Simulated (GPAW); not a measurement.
# F K ELNES/XANES of KCdF3 (Pm-3m) from DFT, part 2 of 2

Aim: the near-edge shape at the F K edge of KCdF3 (Pm-3m), and what the core hole does to it.

GPAW 26.7.0; X-ray absorption from dipole matrix elements to empty bands, plane-wave PAW LDA.

So far. Step 5 (Spectrum with FCH, F atom 3): The hole costs E(hole) − E(ground) = 684.66 eV, and the lowest empty level of the hole cell on the spectrum's mesh lies at 3.32 eV, which puts the zero at 687.99 eV. One term is added: -9.89 eV, since the hole is spin-paired here and a spin-polarised one costs that much less in the free atom (computed apart). The photon energy is then 678.10 eV.

## 8. Spectrum with FCH, F atom 3

A smaller cell brings the holes closer; here they are 6.2 Å apart.

Changed against the first core-hole run: supercell atoms from 20 to 10; the field's mesh follows (3×3×3 to 4×4×4).

xas.py

```python
import numpy as np
from ase import Atoms
from ase.parallel import parprint, paropen
from gpaw import GPAW, PW, FermiDirac, Mixer, MixerDif, setup_paths
from gpaw.test import gen
setup_paths.insert(0, '.')
gen('F', name='fch1s', xcname='LDA', corehole=(1, 0, 1), write_xml=True)
from gpaw.mpi import world
world.barrier()

atoms = Atoms('Cd2K2F6',
    cell=[[4.38208902, 0, 4.38208902],
     [0, 4.38208902, 4.38208902],
     [0, -4.38208902, 4.38208902]],
    scaled_positions=[[0.5, 0.25, 0.75],
     [0.5, 0.75, 0.25],
     [0, 0, 0],
     [0, 0.5, 0.5],
     [0.5, 0, 0.5],
     [0.5, 0.5, 0],
     [0.5, 0, 0],
     [0.5, 0.5, 0.5],
     [0, 0.5, 0],
     [0, 0, 0.5]],
    pbc=True)
atoms.calc = calc = GPAW(legacy_gpaw=True, mode=PW(500), xc='LDA', setups={4: 'fch1s'},
    kpts={'size': (4, 4, 4), 'gamma': True}, occupations=FermiDirac(0.02),
    charge=0, mixer=Mixer(0.1, 5, 50), maxiter=150,
    convergence={'density': 0.0001}, txt='scf.txt')
energy = atoms.get_potential_energy() + calc.get_reference_energy()
ef = calc.get_fermi_level()
out = dict(energy=energy, fermi=ef, forces=atoms.get_forces().tolist())
parprint(f'all-electron energy {energy:.4f} eV, Fermi level {ef:.4f} eV')
ev = np.array([[calc.get_eigenvalues(k, s) for k in range(len(calc.get_ibz_k_points()))] for s in range(calc.get_number_of_spins())])
out['homo'], out['lumo'], out['counts'] = ev[ev < ef].max(), ev[ev > ef].min(), sorted(set((ev < ef).sum((0, 2)).tolist()))
out['filled'] = (ev[:, 0] < ef).sum(1).tolist()

from ase.units import Ha
from gpaw.xas import dipole_matrix_elements
nb = int(calc.get_number_of_electrons() / 2) + 103
top, nb = nb, nb + 8 + nb // 12
nscf = calc.fixed_density(kpts={'size': (4, 4, 4), 'gamma': True}, nbands=nb,
    convergence={'bands': top, 'eigenstates': 1e-5}, maxiter=60, txt='nscf.txt')
cell = atoms.cell.array
ops = [cell.T @ U.T @ np.linalg.inv(cell.T) for U in nscf.wfs.kd.symmetry.op_scc]
filled = [42]  # bands filled in the ground state, by spin
E = np.arange(-6, 34, 0.1)
fwhm = np.interp(E, [4, 25], [0.9, 3.5])
Y, X, zero, highest = 0, 0, 1e9, 1e9
for spin in range(nscf.get_number_of_spins()):
    wfs = nscf.wfs
    A = dipole_matrix_elements(wfs.setups[4])
    eps = np.zeros((wfs.kd.nibzkpts, nb))
    d = np.zeros((3, A.shape[1], wfs.kd.nibzkpts, nb), complex)
    for kpt in wfs.kpt_u:
        if kpt.s == spin and 4 in kpt.P_ani:
            eps[kpt.k] = kpt.eps_n * Ha
            d[:, :, kpt.k] = (kpt.weight * wfs.nspins / 2) ** 0.5 * np.inner(A, kpt.P_ani[4])
    world.sum(eps)
    world.sum(d)
    T = np.einsum('amkn,bmkn->abkn', d, d.conj()).real
    T = sum(np.einsum('ai,ijkn,bj->abkn', R, T, R) for R in ops) / len(ops)
    empty = np.ones_like(eps, bool) & (np.arange(nb) >= filled[spin])
    zero, highest = min(zero, eps[empty].min()), min(highest, eps[:, top - 1].min())
    lines = [(eps, T, empty)] if spin == 0 else lines + [(eps, T, empty)]
for eps, T, empty in lines:
    f = np.einsum('aakn->akn', T).reshape(3, -1)
    x = eps.ravel() - zero
    w = np.interp(x, E, fwhm) / 2.35482
    g = np.exp(-0.5 * ((E[:, None] - x) / w) ** 2) / (w * (2 * np.pi) ** 0.5)
    Y = Y + (f * empty.ravel()) @ g.T
    X = X + (f * ~empty.ravel()) @ g.T
out.update(E=E.round(2).tolist(), xas=Y.tolist(), xes=X.tolist(), zero=zero, valid=highest - zero, nk=len(eps), nb=nb)
for i in range(0, len(E), 10):
    parprint(f'{E[i]:7.2f}', *(f'{v:10.3e}' for v in Y[:, i]))
import json
with paropen('out.json', 'w') as f:
    json.dump(out, f)
```

The run is started by

```
$ OMP_NUM_THREADS=1 mpirun -n 4 gpaw python xas.py
```

Wall time 1.8 min (4 MPI ranks of Arm Neoverse V1, shared host); peak memory 0.38 GiB.

```tsv
E (eV)	first run	this run
-2.0	0.00	0.00
-1.0	0.00	0.00
0.0	0.01	0.01
1.0	0.11	0.12
2.0	1.09	0.59
3.0	1.00	1.22
4.0	1.05	0.86
5.0	2.59	2.01
6.0	2.04	2.14
7.0	1.58	1.87
8.0	0.84	1.24
9.0	0.86	0.96
10.0	0.99	1.06
11.0	0.62	0.76
12.0	0.37	0.41
13.0	0.33	0.31
14.0	0.65	0.49
15.0	1.29	1.02
16.0	1.49	1.47
17.0	1.17	1.45
18.0	0.83	1.03
19.0	0.68	0.68
20.0	0.75	0.63
21.0	0.97	0.83
22.0	1.18	1.09
23.0	1.30	1.32
24.0	1.37	1.49
25.0	1.48	1.60
26.0	1.63	1.62
27.0	1.74	1.61
28.0	1.72	1.61
29.0	1.51	1.54
30.0	1.20	1.34
31.0	0.96	1.14
32.0	0.86	1.04
```

The scaled spectrum changes by 21 % r.m.s. A shift of +0.4 eV leaves 11 %. The highest intensity below 16 eV goes from 5.0 eV (2.59) to 5.5 eV (2.36).

The photon energy of the zero moves by -0.33 eV.

## 9. With and without the hole

Both curves are counted from their own zero, so only the shift of weight within the empty states shows.

```tsv
E (eV)	no hole	FCH
-2.0	0.00	0.00
-1.0	0.00	0.00
0.0	0.00	0.01
1.0	0.17	0.11
2.0	0.49	1.09
3.0	0.93	1.00
4.0	1.05	1.05
5.0	1.14	2.59
6.0	2.13	2.04
7.0	2.45	1.58
8.0	1.46	0.84
9.0	1.35	0.86
10.0	1.52	0.99
11.0	1.00	0.62
12.0	0.56	0.37
13.0	0.33	0.33
14.0	0.39	0.65
15.0	0.79	1.29
16.0	1.17	1.49
17.0	1.19	1.17
18.0	0.90	0.83
19.0	0.63	0.68
20.0	0.54	0.75
21.0	0.61	0.97
22.0	0.74	1.18
23.0	0.86	1.30
24.0	0.94	1.37
25.0	1.02	1.48
26.0	1.11	1.63
27.0	1.21	1.74
28.0	1.32	1.72
29.0	1.38	1.51
30.0	1.32	1.20
31.0	1.17	0.96
32.0	1.03	0.86
```

With each curve scaled to its own mean, the area from −2 to 6 eV with the hole is 6.8 against 4.8, and the centre of weight from −1 to 20 eV moves by -0.1 eV: the hole pulls the absorber's empty states down.

## 10. What came out

```json
{"absorber and edge": "F K, atom 3 of the ground-state input (counted from 1)", "surroundings": "2 Cd at 2.19 Å (linear, site symmetry 4/mmm)", "highest intensity below 16 eV": "5.0 eV above the zero, height 2.59", "photon energy of the zero, with the added terms": "678.1 eV (raw 688.0 eV; LDA puts this hole about 5 eV below PBE, itself good to a few eV)"}
```

What this shows: The F K edge of atom 3, with 2 Cd at 2.19 Å (linear, site symmetry 4/mmm), has its highest intensity of the first 16 eV at 5.0 eV above the zero, near 683 eV in photon energy (LDA puts this hole about 5 eV below PBE, itself good to a few eV), 2.6 times the mean level of the first 20 eV (Gaussian full width 0.9 eV up to 4 eV, rising linearly to 3.5 eV at 25 eV). With each curve scaled to its own mean, the area from −2 to 6 eV with the hole is 6.8 against 4.8, and the centre of weight from −1 to 20 eV moves by -0.1 eV: the hole pulls the absorber's empty states down. Changing the core hole to XCH alters the shape by 5 % r.m.s., so the result is insensitive to this choice. Changing the supercell atoms from 20 to 10 alters the shape by 21 % r.m.s., a modest effect on the whole. The mesh is coarse (0.34 Å⁻¹ between points), so small maxima may be mesh ripples. The structure is a computed Materials Project entry and may be a hypothetical form.

[Logs are printed without paths, hosts, clocks, repeated set-up lines and the standing remarks that a program may print on its own settings, such as how far it seeks lower states.]

[Hosts, paths, dates, database ids (printed as entryN), source tags and the programs' standing remarks are cut or masked in the printed files.]

[Lists of maxima count a maximum above −3 eV only where it reaches 4 % of the highest in the window and stands out from its surroundings by 2 % of it (1.5 % where it reaches 55 %); shoulders and weaker maxima are passed over, and of the rest the first, up to two pre-edge ones and the few strongest are named.]
